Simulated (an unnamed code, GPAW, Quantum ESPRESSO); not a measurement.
# Monolayer T-NiO2: surface electronic structure, part 7 of 7

Wanted: the bands by layer, the work function or ionisation potential, and valence spectra of monolayer T-NiO2.

unnamed code, Quantum ESPRESSO 7.5 and GPAW 26.7.0; DFT, LDA+U, plane-wave PAW, default files, scalar-relativistic (the session's first sound run).

So far. Step 2 (The crystal that the slab is cut from): The starting moments died away, so the state found is non-magnetic. Step 4 (Layer-resolved bands, DOS and potential): The largest force component on a free atom is 0.014 eV/Å, so the atoms are at rest for these settings too. The starting moments died away, so the state found is non-magnetic.

## (9) The same cell in GPAW

This step: DFT, LDA+U, PAW datasets of GPAW, plane waves, scalar-relativistic (GPAW 26.7.0).

GPAW, with its own PAW datasets and plane waves, is a further check on the main run's cell.

run.py

```python
import json
import numpy as np
from ase import Atoms
from ase.parallel import paropen
from gpaw import GPAW, PW, FermiDirac, Mixer, MixerDif, setup_paths

atoms = Atoms(['O', 'Ni', 'O'],
              cell=[[2.798782, 0.0, 0.0], [-1.399391, 2.423816, 0.0], [0.0, 0.0, 16.903089]],
              scaled_positions=[[0.666667, 0.333333, 0.553974], [-0.0, 0.0, 0.5], [0.333333, 0.666667, 0.446026]],
              pbc=(True, True, True),
              magmoms=[0.0, 1.0, 0.0])
params = dict(mode=PW(500),
              xc='LDA',
              kpts={'size': (12, 12, 1), 'gamma': True},
              occupations=FermiDirac(0.02),
              nbands=-8,
              maxiter=200,
              txt='gs.txt',
              mixer=MixerDif(0.05, 8, 80),
              setups={'Ni': ':d,6.2'})
atoms.calc = calc = GPAW(**params)
atoms.get_potential_energy()
ef = calc.get_fermi_level()
nk, ns = len(calc.get_ibz_k_points()), calc.get_number_of_spins()
out = dict(free=atoms.get_potential_energy(force_consistent=True), ef=ef, nel=calc.get_number_of_electrons(), cell=atoms.cell[:], frac=atoms.get_scaled_positions(wrap=False),
           eig=[[calc.get_eigenvalues(k, s) for k in range(nk)] for s in range(ns)], forces=atoms.get_forces(apply_constraint=False), moments=atoms.get_magnetic_moments())
out['v'] = calc.get_electrostatic_potential().mean(axis=(0, 1))
out['site_potential'] = calc.get_atomic_electrostatic_potentials()
dos = calc.dos(shift_fermi_level=False)
e = ef + np.arange(-30, 12, 0.05)
out['e'], out['dos'] = e - ef, dos.raw_dos(e, width=0.12)
kpts = [[0.333333, 0.333333, 0.0], [0.316667, 0.316667, 0.0], [0.3, 0.3, 0.0], [0.283333, 0.283333, 0.0], ..., [0.35, 0.3, 0.0]]  # list cut here
bands = calc.fixed_density(kpts=kpts, symmetry='off', txt='bands.txt', convergence={'bands': -2})
out['band_e'] = [[bands.get_eigenvalues(k, s) for k in range(len(kpts))] for s in range(ns)]
bands.write('bands.gpw', mode='all')
with paropen('out.json', 'w') as f:
    json.dump(out, f, default=lambda a: a.tolist())
```

Launch:

```bash
OMP_NUM_THREADS=1 mpirun -n 4 gpaw python run.py > run.log
```

Numbers of over 12 decimals in the logs are rounded to 6 here.

Log:

```text
__  _  _
 | _ |_)|_||  |
 |__||  | ||/\| - 26.7.0

units:  Angstrom and eV
cores:  4
OpenMP: True

Versions:

Paths:

Git-hashes:

OMP_NUM_THREADS: 1

Environment variables:
  GPAW_CPUPY:          False
  GPAW_DEBUG:          False
  GPAW_MPI_BACKEND:    cgpaw
  GPAW_MPI_OPTIONS:    None
  GPAW_NO_C_EXTENSION: False
  GPAW_NO_GPU_MPI:     False
  GPAW_TRACE:          False
  GPAW_USE_GPUS:       False

Input parameters:
  mode=PW(ecut=500.0),
  kpts=MonkhorstPack(size=(12, 12, 1), gamma=True),
  maxiter=200,
  mixer=Pulay(name='pulay', nmaxold=8, beta=0.05, weight=80, sigma=0.015, g_ss=None),
  nbands=-8,
  occupations=Occupations(name='fermi-dirac', width=0.02, fixmagmom=False),
  setups={'Ni': ':d,6.2'},
  xc=XC(name='LDA')

Diagonalizing LCAO Hamiltonian
Converting LCAO to pw mode

           O
       Ni
        O

Atoms  # Å, Bohr magnetons
|   | symbol |         x |        y |        z |    initial magnetic moments |
|---|--------|-----------|----------|----------|-----------------------------|
| 0 |      O |  1.399392 | 0.807938 | 9.363872 | ( 0.0000,  0.0000,  0.0000) |
| 1 |     Ni |  0.000000 | 0.000000 | 8.451545 | ( 0.0000,  0.0000,  1.0000) |
| 2 |      O | -0.000001 | 1.615878 | 7.539217 | ( 0.0000,  0.0000,  0.0000) |

Unit cell  # Å
| periodic |         x |        y |         z |   lengths |     angles |
|----------|-----------|----------|-----------|-----------|------------|
|      yes |  2.798782 | 0.000000 |  0.000000 |  2.798782 |  90.000000 |
|      yes | -1.399391 | 2.423816 |  0.000000 |  2.798782 |  90.000000 |
|      yes |  0.000000 | 0.000000 | 16.903089 | 16.903089 | 120.000003 |

Number of symmetries: 2
Symmetry operations  # r_c * U_cc + t_c -> r_c
|   | kind |            matrix            |
|---|------|------------------------------|
| 0 |  E   |  1, 0, 0,  0, 1, 0,  0, 0, 1 |
| 1 |  i   | -1, 0, 0,  0,-1, 0,  0, 0,-1 |

BZ-sampling:
  Number of BZ points: 144
  Number of IBZ points: 74

  Monkhorst-Pack size: [12, 12, 1]
  Monkhorst-Pack shift: [0.041667, 0.041667, 0.0]

K-points  # in reciprocal-cell coordinates
|     |                                coordinates |     weight |
|-----|--------------------------------------------|------------|
|   0 | ( -0.00000000,  -0.00000000,   0.00000000) | 0.00694444 |
|   1 | ( -0.00000000,   0.08333333,   0.00000000) | 0.01388889 |
|   2 | ( -0.00000000,   0.16666667,   0.00000000) | 0.01388889 |
|   3 | ( -0.00000000,   0.25000000,   0.00000000) | 0.01388889 |
|   4 | ( -0.00000000,   0.33333333,   0.00000000) | 0.01388889 |
|   5 | ( -0.00000000,   0.41666667,   0.00000000) | 0.01388889 |
|   6 | ( -0.00000000,   0.50000000,   0.00000000) | 0.00694444 |
|   7 | (  0.08333333,  -0.41666667,   0.00000000) | 0.01388889 |
|   8 | (  0.08333333,  -0.33333333,   0.00000000) | 0.01388889 |
|   9 | (  0.08333333,  -0.25000000,   0.00000000) | 0.01388889 |
| ... |                                            |            |
|  73 | (  0.50000000,   0.50000000,   0.00000000) | 0.00694444 |

Plane wave coefficients: 2931
Cutoff: 500.0 eV

Spin-components: 2 (collinear spins)
Bands:           22
Projectors:      16
Spin-degeneracy: 1
Datatype:        complex128

  Storage: CPU
  Wave functions: 151_338_880 bytes (37_834_720 per core)
  Projectors: 79_108_960 bytes (19_777_240 per core)

Parallelization:
  kpt:    4
  domain: 1
  band:   1

Density:
  Valence electrons: 28.0
  Components: 2
  Grid points: [15 15 90]
  Charge: 0.0  # |e|

Potential:
  Grid points: [15 15 90]

species:
  O:
    name:    Oxygen
    Z:       8.0
    valence: 6
    core:    2
    charge:  0.0  # [|e|]
    file:    O.LDA.gz
    compensation charges:
      type: gauss
      rc: 0.21  # [Å]
      lmax: 2
    cutoffs:
      filter: 1.17  # [Å]
      core: 0.83  # [Å]
    projectors
    | kind |    occ | energy [eV] | rcut [Å] |
    |------|--------|-------------|----------|
    |   2s |  2.000 |     -23.752 |    0.688 |
    |   2p |  4.000 |      -9.195 |    0.598 |
    |    s |        |       3.459 |    0.688 |
    |    p |        |      18.016 |    0.598 |
    |    d |        |       0.000 |    0.619 |

    Using partial waves for O as LCAO basis

  Ni:
    name:    Nickel
    Z:       28.0
    valence: 16
    core:    12
    charge:  0.0  # [|e|]
    Hubbard: {U: 6.2,  # eV
              l: 2,
              scale: True}
    file:    Ni.LDA.gz
    compensation charges:
      type: gauss
      rc: 0.36  # [Å]
      lmax: 2
    cutoffs:
      filter: 2.14  # [Å]
      core: 1.98  # [Å]
    projectors
    | kind |    occ | energy [eV] | rcut [Å] |
    |------|--------|-------------|----------|
    |   4s |  2.000 |      -5.858 |    1.164 |
    |   3p |  6.000 |     -71.266 |    1.207 |
    |   4p |  0.000 |      -1.338 |    1.207 |
    |   3d |  8.000 |      -9.141 |    1.138 |
    |    s |        |      21.353 |    1.164 |
    |    d |        |      18.071 |    1.138 |

    Using partial waves for Ni as LCAO basis

Reference energy: -45356.412007  # eV

eigensolver:
  PPCG
  Converge bands: occupied
  niter=2

density mixing:
  Pulay-Mixer
  Linear mixing parameters: 0.05
  Old densities: 8
  Fourier metric: weight=80, sigma=0.015

occupation numbers:
  Fermi-Dirac:
    width: 0.0200  # eV

poisson solver:
  ecut: 4000.0  # eV

xc functional:
  name: None

convergence criteria:
- Maximum [total energy] change in last 3 cyles: 0.0005 eV / valence electron
- Maximum integral of absolute [dens]ity change: 0.0001 electrons / valence electron
- Maximum integral of absolute [eigenst]ate change: 4e-08 eV^2 / valence electron
maximum number of iterations: 200

SCF iterations
|iter     |      energy | eigst |  dens |  magmom |
|---------|-------------|-------|-------|---------|
|iter:   1|  -17.533226 | +0.24 |       |  +1.0002|
|iter:   2|  -17.551094 | -1.38 | -1.05 |  +0.9503|
|iter:   3|  -17.738777 | -1.49 | -1.10 |  +0.7958|
|iter:   4|  -18.335280 | -2.04 | -1.22 |  +0.3544|
|iter:   5|  -18.333845 | -3.59 | -1.60 |  +0.3552|
|iter:   6|  -18.560637 | -2.32 | -1.61 |  +0.0008|
|iter:   7|  -18.560683 | -4.44 | -2.25 |  +0.0007|
|iter:   8|  -18.561008c| -5.30 | -2.25 |  -0.0007|
|iter:   9|  -18.566653c| -3.64 | -2.26 |  +0.0017|
|iter:  10|  -18.567886c| -4.10 | -2.29 |  -0.0191|
|iter:  11|  -18.567713c| -3.85 | -2.36 |  -0.0135|
|iter:  12|  -18.572155c| -3.63 | -2.53 |  -0.0043|
|iter:  13|  -18.573431c| -4.43 | -2.46 |  -0.0015|
|iter:  14|  -18.573896c| -5.57 | -2.52 |  -0.0010|
|iter:  15|  -18.577084c| -3.81 | -2.51 |  +0.0015|
|iter:  16|  -18.577160c| -5.41 | -3.10 |  -0.0002|
|iter:  17|  -18.577224c| -6.29 | -3.19 |  -0.0003|
|iter:  18|  -18.577660c| -4.74 | -3.21 |  +0.0026|
|iter:  19|  -18.577693c| -6.04 | -3.52 |  +0.0024|
|iter:  20|  -18.577703c| -7.10 | -3.59 |  +0.0024|
|iter:  21|  -18.577727c| -6.57 | -3.60 |  +0.0004|
|iter:  22|  -18.577723c| -7.53c| -3.70 |  +0.0002|
|iter:  23|  -18.577785c| -5.91 | -3.72 |  -0.0001|
|iter:  24|  -18.577787c| -7.59c| -3.99 |  -0.0001|
|iter:  25|  -18.577796c| -7.19 | -4.05c|  -0.0002|
|iter:  26|  -18.577799c| -7.52c| -4.32c|  -0.0001|

Converged in 26 steps
Energy contributions relative to reference atoms: (reference = -45356.412007)

Energy contributions:
  Kinetic:          19.994624
  Coulomb:         -18.097334
  Zero:             -0.098994
  External:          0.000000
  Xc:              -20.376094
  Entropy:          -0.000000
  Spinorbit:         0.000000
  ----------------------------
  Free energy:     -18.577799
  Extrapolated:    -18.577799

dipole moment: (-2.939688, -5.091688, 0.000009)  # |e|*Ang

Total magnetic moment: (0.000000, 0.000000, -0.000089)

Local magnetic moments
|        x |        y |         z |
|----------|----------|-----------|
| 0.000000 | 0.000000 | -0.001018 |  # O    0
| 0.000000 | 0.000000 |  0.003413 |  # Ni   1
| 0.000000 | 0.000000 | -0.001018 |  # O    2

Fermi level: -5.336
Eigenvalues  # (at kpt = [-0.000, -0.000, 0.000])
| band index |      eig [eV] | occ [0-1] |      eig [eV] | occ [0-1] |
|------------|---------------|-----------|---------------|-----------|
|          0 |       -68.885 |     1.000 |       -68.882 |     1.000 |
|        ... |               |           |               |           |
|          6 |       -11.505 |     1.000 |       -11.510 |     1.000 |
|          7 |       -11.503 |     1.000 |       -11.506 |     1.000 |
|          8 |        -9.428 |     1.000 |        -9.413 |     1.000 |
|          9 |        -9.416 |     1.000 |        -9.399 |     1.000 |
|         10 |        -6.703 |     1.000 |        -6.704 |     1.000 |
|         11 |        -6.650 |     1.000 |        -6.653 |     1.000 |
|         12 |        -6.346 |     1.000 |        -6.348 |     1.000 |
|         13 |        -6.346 |     1.000 |        -6.348 |     1.000 |
|         14 |        -2.784 |     0.000 |        -2.780 |     0.000 |
|         15 |        -2.784 |     0.000 |        -2.780 |     0.000 |
|         16 |         2.079 |     0.000 |         2.078 |     0.000 |
|         17 |         2.670 |     0.000 |         2.670 |     0.000 |
|         18 |         3.115 |     0.000 |         3.115 |     0.000 |
|         19 |         4.454 |     0.000 |         4.454 |     0.000 |
|         20 |         4.707 |     0.000 |         4.707 |     0.000 |
|         21 |         6.017 |     0.000 |         6.016 |     0.000 |

Gap: 1.945 eV
Transition (v -> c):
  (s=0, k=26, n=13, [0.17, 0.17, 0.00]) -> (s=0, k=36, n=14, [0.25, -0.00, 0.00])
Direct/indirect transitions are different
Direct gap: 1.975 eV
Transition at: (s=0, k=36, n=13, [0.25, -0.00, 0.00])

Forces  # eV/Ang
|        x |        y |        z |
|----------|----------|----------|
| -0.00017 |  0.00186 | -0.19595 |  # O    0
|  0.00000 |  0.00000 |  0.00000 |  # Ni   1
|  0.00017 | -0.00186 |  0.19595 |  # O    2

  Forces:   0.219  #

Max RSS: 302.379  # MiB
```

Numbers from this step:

```yaml
free_energy: -18.58 eV
fermi_energy: -5.336 eV
site_moments: -0.001, 0.003, -0.001 μB
absolute_magnetization: 0.005450 μB
gap_on_the_k_mesh: 1.945 eV
ionisation_potential_upper_face: 8.933 eV
upper_vacuum_level_less_the_lowest_empty_level_kohn_sham_affinity: 7.032 eV
ionisation_potential_lower_face: 8.933 eV
gap_on_the_path: 1.901 eV
```

A(k,E), total, spin up over k along the path and E. Zero: valence-band maximum.

Ten even steps from '0' (0.01 eV⁻¹) to '9' (3.90 eV⁻¹), each cell a mean:
```
000000000000000000000000000000
000000000000000000000000000000
000000000000000000000000000000
000000000000000000000000000000
000000000001110000000000000000
000000123455555433333333331100
555555543210000231112333335555
000000110000000002221000000000
000000000000000000000000000000
000000000000000000000000000000
000123334444444443321000000000
013211466679997666522321121110
653345311331112321255344555566
333331122100000023323443210123
222123210000000000012334444532
666641111123332100000124467566
344323335554345565323444444443
333455541000000012599987533333
100013443211111235531111232111
433332235787778753100000001334
333333221112221112321000001333
000000000000000000001232322000
```
Columns: k along the path (Å⁻¹) from 0 to 3.54; rows upwards: E (eV) from -7.08 to 6.32.

Peaks of A(k,E) at the labelled points: for each region the eleven nearest the zero at most, each over 6 % of that point's highest, and the highest may be left out; weight and spread sum the levels within three half widths or 0.3 eV, so near peaks share levels. Peaks of the spectral function, the first 40 of 66 rows:

```csv
point,weight on,E (eV),A (1/eV),weight near the peak,rms spread of levels (eV)
K,total,-5.88,8.6,4,0.004
K,total,-4.56,4.576,2,0.001
K,total,-3.6,5.315,6,0.213
K,total,-3.16,9.117,4,0.002
K,total,-2.1,4.783,2,0.001
K,total,-1.3,8.713,4,0.003
K,total,2.38,8.48,4,0.004
K,top,-5.88,0.209,0.097,0.004
K,top,-4.56,0.119,0.052,0.001
K,top,-3.16,0.4,0.183,0.002
K,top,-2.1,0.183,0.069,0.001
K,top,-1.3,0.768,0.359,0.003
K,top,2.38,0.52,0.245,0.004
K,middle,-5.88,2.902,1.352,0.004
K,middle,-4.54,0.987,0.401,0.001
K,middle,-3.62,2.855,1.195,0.001
K,middle,-3.16,3.094,1.322,0.002
K,middle,-2.1,0.594,0.198,0.001
K,middle,-1.3,2.45,1.134,0.003
K,middle,2.38,1.873,0.883,0.004
Γ,total,-5.9,5.581,6,0.171
Γ,total,-5.56,9.161,6,0.171
Γ,total,-3.46,8.555,4,0.011
Γ,total,-0.7,9.762,8,0.167
Γ,total,-0.4,10.04,8,0.167
Γ,total,3.18,8.508,4,0.002
Γ,top,-5.92,0.364,0.194,0.125
Γ,top,-3.46,0.07,0.031,0.011
Γ,top,-0.72,1.023,0.559,0.116
Γ,top,3.18,0.213,0.1,0.002
Γ,middle,-5.88,2.23,2.729,0.161
Γ,middle,-5.56,4.471,2.729,0.161
Γ,middle,-3.46,3.144,1.472,0.011
Γ,middle,-0.72,2.22,1.459,0.154
Γ,middle,-0.42,1.411,1.459,0.154
Γ,middle,3.18,0.769,0.359,0.002
M,total,-6.92,4.31,2,0
M,total,-4.52,5.552,4,0.158
M,total,-4.18,7.049,6,0.207
M,total,-3.34,5.005,2,0.003
```

From the valence-band maximum. Table of planar mean, electrostatic potential by z:

```
z (Å)  planar mean, electrostatic potential (eV)
  0.0                                       8.93
  0.5                                       8.93
  1.0                                       8.93
  1.5                                       8.93
  2.0                                       8.93
  2.5                                       8.93
  3.0                                       8.93
  3.5                                       8.93
  4.0                                       8.93
  4.5                                       8.93
  5.0                                       8.93
  5.5                                       8.91
  6.0                                       8.83
  6.5                                       8.30
  7.0                                       4.64
  7.5                                      -10.5
  8.0                                      -8.61
  8.5                                      -13.7
  9.0                                      -8.31
  9.5                                      -7.71
 10.0                                       5.98
 10.5                                       8.49
 11.0                                       8.86
 11.5                                       8.92
 12.0                                       8.93
 12.5                                       8.93
 13.0                                       8.93
 13.5                                       8.93
 14.0                                       8.93
 14.5                                       8.93
 15.0                                       8.93
 15.5                                       8.93
 16.0                                       8.93
 16.5                                       8.93
```

The DOS has structure finer than the step of the table below, so its rows give means over 1 eV, whole bins alone (the curve runs from -20.0 to 7.97 eV). Peaks (eV: height): -16.3: 4.79, -4.2: 5.87, -3.7: 4.95, -1.3: 4.67, -0.5: 3.76, 2.4: 5.54, 3.0: 3.91.

The DOS by E, zero at the valence-band maximum; means over each step:

E (eV), DOS (states/eV/cell) and a bar:
```
      -19       0.18 #
      -18       0.68 #####
      -17       1.62 ############
      -16       1.52 ###########
      -15       0.00 
      -14       0.00 
      -13       0.00 
      -12       0.00 
      -11       0.00 
      -10       0.00 
       -9       0.00 
       -8       0.00 
       -7       0.51 ####
       -6       2.03 ###############
       -5       2.33 #################
       -4       4.16 ##############################
       -3       2.05 ###############
       -2       2.04 ###############
       -1       3.44 #########################
        0       1.43 ##########
        1       0.00 
        2       2.01 ##############
        3       1.99 ##############
        4       0.00
```

Levels are drawn here with a half width of 0.15 eV, so heights of A(k,E) don't compare between steps with other widths.

## (10) One cell, several programs

Same cell, functional and SCF mesh; potentials, basis and cutoffs are each program's own. Levels count from each run's own zero.

| quantity | unnamed code | QE | GPAW |
| --- | --- | --- | --- |
| ionisation potential, upper face (eV) | 8.95 | 8.97 | 8.95 |
| gap on the path (eV) | 1.77 | 1.81 | 1.90 |
| level at K (eV) | -2.10 | -2.10 | -2.10 |
| level at K (eV) | -2.10 | -2.10 | -2.10 |
| level at K (eV) | -1.24 | -1.31 | -1.31 |
| level at K (eV) | -1.24 | -1.31 | -1.31 |
| level at Γ (eV) | -0.66 | -0.70 | -0.70 |
| level at Γ (eV) | -0.66 | -0.70 | -0.70 |
| level at Γ (eV) | -0.41 | -0.41 | -0.40 |
| level at Γ (eV) | -0.41 | -0.41 | -0.40 |
| level at M (eV) | -1.49 | -1.52 | -1.49 |
| level at M (eV) | -1.49 | -1.52 | -1.49 |
| level at M (eV) | -1.05 | -1.04 | -1.04 |
| level at M (eV) | -1.05 | -1.04 | -1.04 |

## (11) What came out

```json
{
  "ionisation potential": "8.94 eV",
  "electron affinity (Kohn–Sham)": "7.16 eV"
}
```

**Reading.** The valence top of monolayer T-NiO2 lies 8.94 eV below the vacuum and the lowest empty level 7.16 eV. The gap on the path is indirect, from a point between K and Γ to a point between Γ and M. The scalar-relativistic gap is 0.43 eV wider than in the crystal as given, the usual direction, since the bands that disperse along the stacking narrow in few sheets; relaxation of the sheet may add to it. At 21.2 eV the valence spectrum has its highest listed peaks within 10.8 eV at 0.7 eV (O 2p) and 4.1 eV (O 2p). At 1486.7 eV the valence spectrum has its highest listed peaks within 13 eV at 1.3 eV (Ni 3d) and 4.2 eV (Ni 3d), and the deeper O 2s line at 16.6 eV is higher still. The shell named is the one with most of the intensity, cross sections included, not always the one with most states there. In the main run, from 1486.7 eV towards hard X-rays the O 2s share grows by 32 points, as its cross section falls more slowly with photon energy than those of the shells it gains on. The plane-wave programs agree on the ionisation potential, upper face to 0.02 eV. The plane-wave programs agree on the gap on the path to 0.13 eV. Over the 12 levels in this table, those of QE differ from the unnamed code's by 0.027 eV on average and 0.073 eV at most, matching each to the nearest level within 0.3 eV. Over the 12 levels in this table, those of GPAW differ from the unnamed code's by 0.021 eV on average and 0.066 eV at most, matching each to the nearest level within 0.3 eV. The structure comes from a computed Materials Project entry, not from a measurement. The in-plane lattice is the parent's, not this functional's own, and band edges are sensitive to such strain. Where the k-mesh misses a band edge that the path finds, ionisation potential and affinity are moved to the path's edges (steps: bands, qe potential and gpaw). The affinity uses the Kohn–Sham gap, which is too small, so the true affinity is lower and the true ionisation potential usually higher.

[Logs are printed without paths, hosts, clocks, repeated set-up lines and the standing remarks that a program may print on its own settings, such as how far it seeks lower states.]

[Hosts, paths, dates, database ids (printed as entryN), source tags and the programs' standing remarks are cut or masked in the printed files.]

[Maps of the electrostatic potential energy from the unnamed code leave out the sawtooth potential of an applied field or a dipole correction, so their vacuum need not be flat; work functions include it.]
